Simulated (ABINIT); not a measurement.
## GaN (F-43m): a self-consistent loop beyond G0W0, cycle by cycle

Wanted: G0W0 and self-consistent gaps of GaN (F-43m), with the cost of the cycles.

Method: LDA and many-body steps on it, plane waves, in ABINIT 10.8.3.

**Experimental background.**

- Gap 3.23 eV: absorption onset (direct gap at Gamma) of unexcited film, from imaginary part of dielectric function; spectroscopic ellipsometry (steady-state reference of time-resolved measurement); 300 K; film on 3C-SiC/Si(001) (“Femtosecond pump-probe absorption edge spectroscopy of cubic GaN”, 2022, arxiv:2206.02223).

**1. The structure**

Symmetry: F-43m, No. 216, cubic system. The conventional cell has a = 4.507 Å, b = 4.507 Å, c = 4.507 Å, α = 90.00°, β = 90.00°, γ = 90.00°. Nearest to Ga lie 4 N at 1.95 Å. Nearest to N lie 4 Ga at 1.95 Å. Farther neighbours and most contacts between anions are not listed.

The cell and positions are those that the Materials Project relaxed with its own functionals (PBE, PBE+U or r2SCAN), kept fixed. This is not the form that GaN usually takes at ambient conditions.

**2. Empty states on the mesh, 4×4×4 mesh, 89 bands**

This step: ABINIT 10.8.3; DFT, LDA, plane waves, norm-conserving pseudopotentials.

The sums over transitions need many empty states on a uniform mesh; this step solves for them.

The input, run.abi:

```
acell 3*1.0 Angstrom
rprim 
  0.000000000000 2.253500607500 2.253500607500
  2.253500607500 0.000000000000 2.253500607500
  2.253500607500 2.253500607500 0.000000000000
ntypat 2
znucl 31 7
natom 2
typat 1 2
xred 
  0.000000000000 0.000000000000 0.000000000000
  0.750000000000 0.750000000000 0.750000000000
pp_dirpath "pseudos"
pseudos "Ga.upf, N.upf"
ecut 45
ngkpt 4 4 4
nshiftk 1
shiftk 0 0 0
kptopt 1
chksymbreak 0
irdden 1
istwfk *1
nband 89
prtvol 0
optdriver 6
gwr_task "HDIAGO"
paral_kgb 0
occopt 1
indata_prefix "in"
outdata_prefix "out"
tmpdata_prefix "tmp"
```

Command:

```sh
$ OMP_NUM_THREADS=1 mpirun -n 8 abinit run.abi > log
```

Output:

```text
.Version 10.8.3 of ABINIT. v10.8.2 released Aug 2026.

 Symmetries : space group F-4 3 m (#216); Bravais cF (face-center cubic)
[... echo of the input left out ...]
== DATASET  1 ==================================================================
-   mpi_nproc: 8, omp_nthreads: 1 (-1 if OMP is not activated)

--- !DatasetInfo
iteration_state: {dtset: 1, }
dimensions: {natom: 2, nkpt: 8, mband: 89, nsppol: 1, nspinor: 1, nspden: 1, mpw: 2252, }
cutoff_energies: {ecut:  45.0, pawecutdg:  -1.0, }
[...]
Direct band gap semiconductor
 Fundamental gap:     1.753 (eV)
   VBM:     6.481 (eV) at k: [ 0.0000E+00,  0.0000E+00,  0.0000E+00]
   CBM:     8.234 (eV) at k: [ 0.0000E+00,  0.0000E+00,  0.0000E+00]
 Direct gap:         1.753 (eV) at k: [ 0.0000E+00,  0.0000E+00,  0.0000E+00]

== END DATASET(S) ==============================================================
================================================================================

 -outvars: echo values of variables after computation  --------
           etotal      0.0000000000E+00
            nband          89
             nkpt           8
          spgroup         216
 [... the other variables as echoed above ...]

 Calculation completed.
```

Elapsed: 11 s, on 8 MPI ranks of Arm Neoverse V2, shared host; peak memory 2.6 GiB; 87 s of CPU time.

This step gave:

```yaml
gap: 1.753 eV
k_of_the_valence_top: 0, 0, 0
k_of_the_conduction_bottom: 0, 0, 0
least_direct_gap: 1.753 eV
k_points_computed: 8
lowest_point_of_the_top_converged_band_above_the_valence_top: 106.7511 eV
```

On this mesh the gap is 1.753 eV.

The density comes from a self-consistent run that is not shown.

**3. Screening, 4×4×4 mesh, 81 bands, screening to 225.9 eV**

The RPA dielectric matrix is built and inverted for each q.

This step: RPA screening on LDA, plane waves, norm-conserving pseudopotentials.

run.abi: that of step 2 with these lines changed.

```diff
@@ -20,10 +20,11 @@
 chksymbreak 0
-irdden 1
 istwfk *1
-nband 89
-prtvol 0
-optdriver 6
-gwr_task "HDIAGO"
-paral_kgb 0
 occopt 1
+irdwfk 1
+optdriver 3
+nband 81
+ecuteps 8.3
+inclvkb 2
+awtr 1
+symchi 1
 indata_prefix "in"
```

Output:

```text
.Version 10.8.3 of ABINIT. v10.8.2 released Aug 2026.

 Symmetries : space group F-4 3 m (#216); Bravais cF (face-center cubic)
[... echo of the input left out ...]
== DATASET  1 ==================================================================
-   mpi_nproc: 8, omp_nthreads: 1 (-1 if OMP is not activated)

--- !DatasetInfo
iteration_state: {dtset: 1, }
dimensions: {natom: 2, nkpt: 8, mband: 81, nsppol: 1, nspinor: 1, nspden: 1, mpw: 2252, }
cutoff_energies: {ecut:  45.0, pawecutdg:  -1.0, }
electrons: {nelect:   2.60000000E+01, charge:   0.00000000E+00, occopt:   1.00000000E+00, tsmear:   1.00000000E-02, }

 SCREENING: Calculation of the susceptibility and dielectric matrices

 Based on a program developped by R.W. Godby, V. Olevano, G. Onida, and L. Reining.
 Incorporated in ABINIT by V. Olevano, G.-M. Rignanese, and M. Torrent.
.Using double precision arithmetic ; gwpc =  8

[... cell and pseudopotentials left out ...]
--------------------------------------------------------------------------------

 ==== K-mesh for the wavefunctions ====
 Number of points in the irreducible wedge :     8
[... list of points left out ...]
 Together with 24 symmetry operations and time-reversal symmetry
 yields    64 points in the full Brillouin Zone.

 ==== Q-mesh for the screening function ====
 Number of points in the irreducible wedge :     8
[... list of points left out ...]
 Together with 24 symmetry operations and time-reversal symmetry
 yields    64 points in the full Brillouin Zone.

 setmesh: FFT mesh size selected  =    25x   25x   25
          total number of points  =        15625

 vcoul_init : cutoff-mode = AUXILIARY_FUNCTION
 q-points for optical limit:   1
     1)      0.000010    0.000020    0.000030

- screening: taking advantage of time-reversal symmetry
- Maximum band index for partially occupied states nbvw = 13
- Remaining bands to be divided among processors   nbcw = 68
- Number of bands treated by each node ~8

 Number of electrons calculated from density =   26.0000; Expected =   26.0000
 average of density, n =  0.168335
 r_s =    1.1235
 omega_plasma =   39.5770 [eV]

 calculating chi0 at frequencies [eV] :
  1    0.000000E+00    0.000000E+00
  2    0.000000E+00    3.957696E+01

--------------------------------------------------------------------------------
  q-point number  1        q = ( 0.000000, 0.000000, 0.000000) [r.l.u.]
--------------------------------------------------------------------------------
[... chi0 elements left out ...]
 For q-point:  0.000010 0.000020 0.000030
  dielectric constant =   9.1182
  dielectric constant without local fields =   9.7897

  Average fulfillment of the sum rule on Im[epsilon] for q-point    1 :     44.93  [%]
[... wings left out ...]
  q-point number  2        q = ( 0.250000, 0.000000, 0.000000) [r.l.u.]
--------------------------------------------------------------------------------
[... chi0 elements left out ...]
  Average fulfillment of the sum rule on Im[epsilon] for q-point    2 :     55.35  [%]

 [... 6 further q-points ...]
```

Elapsed: 7.1 s, on 8 MPI ranks; peak memory 0.93 GiB.

This step gave:

| Item | Value |
| --- | --- |
| ε∞ with local fields, on this mesh, along the program's q direction | 9.118 |
| the same without local fields | 9.790 |
| plasma frequency | 39.58 eV |
| plane waves in the screening matrix | 169 |

Local fields lower ε∞ by 7 %. On a Γ-centred mesh this coarse the value itself is usually too large, while a short band sum pulls it down.

**4. G0W0**

The self-energy is evaluated for the states that the input lists, and the levels follow from it, in one-shot runs by the linearised quasiparticle equation.

This step: G0W0 on LDA, plane waves, norm-conserving pseudopotentials.

run.abi: that of step 3 with these lines changed.

```diff
@@ -23,8 +23,19 @@
 irdwfk 1
-optdriver 3
+optdriver 4
 nband 81
+gwcalctyp 0
+ecutsigx 45
+symsigma 1
+nkptgw 3
+kptgw 
+  0.0000000000 0.0000000000 0.0000000000
+  0.5000000000 0.0000000000 0.0000000000
+  0.5000000000 0.5000000000 0.0000000000
+bdgw 
+  11 17
+  12 15
+  12 15
 ecuteps 8.3
-inclvkb 2
-awtr 1
-symchi 1
+irdscr 1
+ppmodel 1
 indata_prefix "in"
```

Output:

```text
.Version 10.8.3 of ABINIT. v10.8.2 released Aug 2026.

 Symmetries : space group F-4 3 m (#216); Bravais cF (face-center cubic)
[... echo of the input left out ...]
== DATASET  1 ==================================================================
-   mpi_nproc: 8, omp_nthreads: 1 (-1 if OMP is not activated)

--- !DatasetInfo
iteration_state: {dtset: 1, }
dimensions: {natom: 2, nkpt: 8, mband: 81, nsppol: 1, nspinor: 1, nspden: 1, mpw: 2252, }
cutoff_energies: {ecut:  45.0, pawecutdg:  -1.0, }
electrons: {nelect:   2.60000000E+01, charge:   0.00000000E+00, occopt:   1.00000000E+00, tsmear:   1.00000000E-02, }

 SIGMA: Calculation of the GW corrections

 Based on a program developped by R.W. Godby, V. Olevano, G. Onida, and L. Reining.
 Incorporated in ABINIT by V. Olevano, G.-M. Rignanese, and M. Torrent.
.Using double precision arithmetic ; gwpc =  8

[... cell and pseudopotentials left out ...]
--------------------------------------------------------------------------------

 ==== K-mesh for the wavefunctions ====
 Number of points in the irreducible wedge :     8
[... list of points left out ...]
 Together with 24 symmetry operations and time-reversal symmetry
 yields    64 points in the full Brillouin Zone.

 ==== Q-mesh for screening function ====
 Number of points in the irreducible wedge :     8
[... list of points left out ...]
 Together with 24 symmetry operations and time-reversal symmetry
 yields    64 points in the full Brillouin Zone.

 vcoul_init : cutoff-mode = AUXILIARY_FUNCTION
 q-points for optical limit:   1
     1)      0.000010    0.000020    0.000030
 setmesh: FFT mesh size selected  =    40x   40x   40
          total number of points  =        64000

 Number of electrons calculated from density =   26.0000; Expected =   26.0000
 average of density, n =  0.168335
 r_s =    1.1235
 omega_plasma =   39.5770 [eV]

 === KS Band Gaps ===
  >>>> For spin  1
   Minimum direct gap =   1.7525 [eV], located at k-point      :   0.0000  0.0000  0.0000
   Fundamental gap    =   1.7525 [eV], Top of valence bands at :   0.0000  0.0000  0.0000
                                       Bottom of conduction at :   0.0000  0.0000  0.0000
 SIGMA fundamental parameters:
 PLASMON POLE MODEL  1
 number of plane-waves for SigmaX                 2229
 number of plane-waves for SigmaC and W            169
 number of plane-waves for wavefunctions          2229
 number of bands                                    81
 number of independent spin polarizations            1
 number of spinorial components                      1
 number of k-points in IBZ                           8
 number of q-points in IBZ                           8
 number of symmetry operations                      24
 number of k-points in BZ                           64
 number of q-points in BZ                           64
 number of frequencies for dSigma/dE                 9
 frequency step for dSigma/dE [eV]                0.25
 number of omega for Sigma on real axis              0
 max omega for Sigma on real axis  [eV]           0.00
 zcut for avoiding poles [eV]                     0.10

 EPSILON^-1 parameters (SCR file):
 dimension of the eps^-1 matrix on file            169
 dimension of the eps^-1 matrix used               169
 number of plane-waves for wavefunctions          2229
 number of bands                                    81
 number of q-points in IBZ                           8
 number of frequencies                               2
 number of real frequencies                          1
 number of imag frequencies                          1

 matrix elements of self-energy operator (all in [eV])

 Perturbative Calculation

--- !SelfEnergy_ee
iteration_state: {dtset: 1, }
kpoint     : [   0.000,    0.000,    0.000, ]
spin       : 1
KS_gap     :    1.753
QP_gap     :    2.837
Delta_QP_KS:    1.085
data: !SigmaeeData |
     Band     E0 <VxcDFT>   SigX SigC(E0)      Z dSigC/dE  Sig(E)    E-E0       E
       11   6.481 -18.934 -22.584   3.102   0.792  -0.263 -19.368  -0.433   6.048
       12   6.481 -18.934 -22.584   3.102   0.792  -0.263 -19.368  -0.433   6.048
       13   6.481 -18.934 -22.584   3.102   0.792  -0.263 -19.368  -0.433   6.048
       14   8.234 -14.567  -9.879  -3.891   0.817  -0.223 -13.915   0.651   8.885
       15  16.638 -13.675  -7.054  -5.127   0.835  -0.198 -12.427   1.248  17.886
       16  16.638 -13.675  -7.054  -5.127   0.835  -0.198 -12.427   1.248  17.886
[...]
--- !SelfEnergy_ee
iteration_state: {dtset: 1, }
kpoint     : [   0.500,    0.000,    0.000, ]
spin       : 1
KS_gap     :    5.526
QP_gap     :    6.927
Delta_QP_KS:    1.400
data: !SigmaeeData |
     Band     E0 <VxcDFT>   SigX SigC(E0)      Z dSigC/dE  Sig(E)    E-E0       E
[...]
--- !SelfEnergy_ee
iteration_state: {dtset: 1, }
kpoint     : [   0.500,    0.500,    0.000, ]
spin       : 1
KS_gap     :    6.009
QP_gap     :    7.197
Delta_QP_KS:    1.188
data: !SigmaeeData |
     Band     E0 <VxcDFT>   SigX SigC(E0)      Z dSigC/dE  Sig(E)    E-E0       E
[...]
13   3.756 -16.171 -20.422   3.477   0.787  -0.271 -16.779  -0.609   3.148
       14   9.765 -12.370  -7.616  -4.063   0.838  -0.194 -11.791   0.579  10.344
       15  12.975 -14.780  -8.828  -4.634   0.835  -0.197 -13.679   1.100  14.075

== END DATASET(S) ==============================================================
================================================================================

 -outvars: echo values of variables after computation  --------
           etotal      0.0000000000E+00
            nband          81
             nkpt           8
          spgroup         216
 [... the other variables as echoed above ...]

 Calculation completed.
```

Wall time 4.4 s (8 MPI ranks); peak memory 0.87 GiB; 35 s of CPU time.

This step gave:

| Quantity | Value |
| --- | --- |
| G0W0 gap on the points computed | 2.837 eV |
| starting gap on the mesh | 1.753 eV |
| k of the valence top | 0, 0, 0 |
| k of the conduction bottom | 0, 0, 0 |
| Z at the valence top | 0.792 |
| Z at the conduction bottom | 0.817 |
| least direct G0W0 gap on the computed points | 2.837 eV |

The gap on the mesh goes from 1.75 eV to 2.84 eV, a correction of +1.08 eV.

**5. QSGW, cycle 1**

This step: QSGW on LDA, plane waves, norm-conserving pseudopotentials.

run.abi: that of step 4 with these lines changed.

```diff
@@ -25,14 +25,24 @@
 nband 81
-gwcalctyp 0
+gwcalctyp 28
 ecutsigx 45
-symsigma 1
-nkptgw 3
+symsigma 0
+nkptgw 8
 kptgw 
   0.0000000000 0.0000000000 0.0000000000
+  0.2500000000 0.0000000000 0.0000000000
   0.5000000000 0.0000000000 0.0000000000
+  0.2500000000 0.2500000000 0.0000000000
+  0.5000000000 0.2500000000 0.0000000000
+  -0.2500000000 0.2500000000 0.0000000000
   0.5000000000 0.5000000000 0.0000000000
+  -0.2500000000 0.5000000000 0.2500000000
 bdgw 
-  11 17
-  12 15
-  12 15
+  11 23
+  11 23
+  11 23
+  11 23
+  11 23
+  11 23
+  11 23
+  11 23
 ecuteps 8.3
@@ -40,2 +50,3 @@
 ppmodel 1
+rhoqpmix 0.3
 indata_prefix "in"
```

Output:

```text
.Version 10.8.3 of ABINIT. v10.8.2 released Aug 2026.

 Symmetries : space group F-4 3 m (#216); Bravais cF (face-center cubic)
[... echo of the input left out ...]
== DATASET  1 ==================================================================
-   mpi_nproc: 8, omp_nthreads: 1 (-1 if OMP is not activated)

--- !DatasetInfo
iteration_state: {dtset: 1, }
dimensions: {natom: 2, nkpt: 8, mband: 81, nsppol: 1, nspinor: 1, nspden: 1, mpw: 2252, }
cutoff_energies: {ecut:  45.0, pawecutdg:  -1.0, }
electrons: {nelect:   2.60000000E+01, charge:   0.00000000E+00, occopt:   1.00000000E+00, tsmear:   1.00000000E-02, }

 SIGMA: Calculation of the GW corrections

 Based on a program developped by R.W. Godby, V. Olevano, G. Onida, and L. Reining.
 Incorporated in ABINIT by V. Olevano, G.-M. Rignanese, and M. Torrent.
.Using double precision arithmetic ; gwpc =  8

[... cell and pseudopotentials left out ...]
--------------------------------------------------------------------------------

 ==== K-mesh for the wavefunctions ====
 Number of points in the irreducible wedge :     8
[... list of points left out ...]
 Together with 24 symmetry operations and time-reversal symmetry
 yields    64 points in the full Brillouin Zone.

 ==== Q-mesh for screening function ====
 Number of points in the irreducible wedge :     8
[... list of points left out ...]
 Together with 24 symmetry operations and time-reversal symmetry
 yields    64 points in the full Brillouin Zone.

 vcoul_init : cutoff-mode = AUXILIARY_FUNCTION
 q-points for optical limit:   1
     1)      0.000010    0.000020    0.000030
 setmesh: FFT mesh size selected  =    40x   40x   40
          total number of points  =        64000

 Number of electrons calculated from density =   26.0000; Expected =   26.0000
[...]
--- !SelfEnergy_ee
iteration_state: {dtset: 1, }
kpoint     : [  -0.250,    0.500,    0.250, ]
spin       : 1
KS_gap     :    9.814
QP_gap     :   11.573
Delta_QP_KS:    1.760
data: !SigmaeeData |
     Band     E_DFT   <VxcDFT>   E(N-1)  <Hhartree>   SigX  SigC[E(N-1)]    Z     dSigC/dE  Sig[E(N)]  DeltaE  E(N)_pert E(N)_diago
[...]
22    33.867   -12.090    33.867    45.958    -4.234    -6.915     1.000     0.000   -11.149     0.942    34.809    34.829
       23    35.964   -11.579    35.964    47.543    -3.623    -7.436     1.000     0.000   -11.059     0.520    36.483    36.512

 New Fermi energy :        2.745953E-01 Ha ,    7.472118E+00 eV

 === QP Band Gaps ===
  >>>> For spin  1
   Minimum direct gap =   3.0793 [eV], located at k-point      :   0.0000  0.0000  0.0000
   Fundamental gap    =   3.0793 [eV], Top of valence bands at :   0.0000  0.0000  0.0000
                                       Bottom of conduction at :   0.0000  0.0000  0.0000

 writing QP data on file : out_QPS

 Convergence of QP corrections
 >>>>> For spin  1 <<<<<
.  kptgw no:  1; Maximum DeltaE = (     NaN     NaN) for band index:  7
.  kptgw no:  2; Maximum DeltaE = (   0.936  -0.008) for band index:  6
.  kptgw no:  3; Maximum DeltaE = (  -0.992   0.036) for band index: 11
.  kptgw no:  4; Maximum DeltaE = (   1.401   0.089) for band index:  8
.  kptgw no:  5; Maximum DeltaE = (   1.545   0.000) for band index:  5
.  kptgw no:  6; Maximum DeltaE = (   1.223   0.127) for band index:  7
.  kptgw no:  7; Maximum DeltaE = (   1.225  -0.040) for band index:  7
.  kptgw no:  8; Maximum DeltaE = (   1.593  -0.011) for band index:  5

== END DATASET(S) ==============================================================
================================================================================

 -outvars: echo values of variables after computation  --------
           etotal      0.0000000000E+00
            nband          81
             nkpt           8
          spgroup         216
 [... the other variables as echoed above ...]

 Calculation completed.
```

Run time: 46 s. Hardware: 8 MPI ranks; peak memory 1.8 GiB.

This step gave:

```yaml
quasiparticle_gap_on_the_mesh: 3.08 eV
gap_of_the_density_functional_on_the_mesh: 1.753 eV
k_of_the_valence_top: 0, 0, 0
k_of_the_conduction_bottom: 0, 0, 0
z_at_the_valence_top: 1
z_at_the_conduction_bottom: 1
least_direct_quasiparticle_gap_on_the_computed_points: 3.08 eV
```

Against G0W0 in ABINIT (4×4×4 mesh, 81 bands, screening to 225.9 eV, Godby-Needs plasmon pole), the gap moves by +0.243 eV.

(Part 1 of 3 ends here.)

[Paths, hosts, dates, memory and timing lines, banners, echoed tables and standing remarks are left out of the program output.]

[Logs are printed without paths, hosts, clocks, repeated set-up lines and the standing remarks that a program may print on its own settings, such as how far it seeks lower states.]

[Runs of the session that timed out or met a known fault of the program may be left out.]

[Hosts, paths, dates, database ids (printed as entryN), source tags and the programs' standing remarks are cut or masked in the printed files.]

[G0W0 gaps are taken among the corrected bands and points alone; a level outside them can change the order at an edge.]

[Where the unnamed code stands beside ABINIT at settings called matched, ABINIT's density can come from a denser mesh and the files from another edition; pairs whose starting gaps differed by over 0.03 eV were left out, so agreement reads better than it is.]
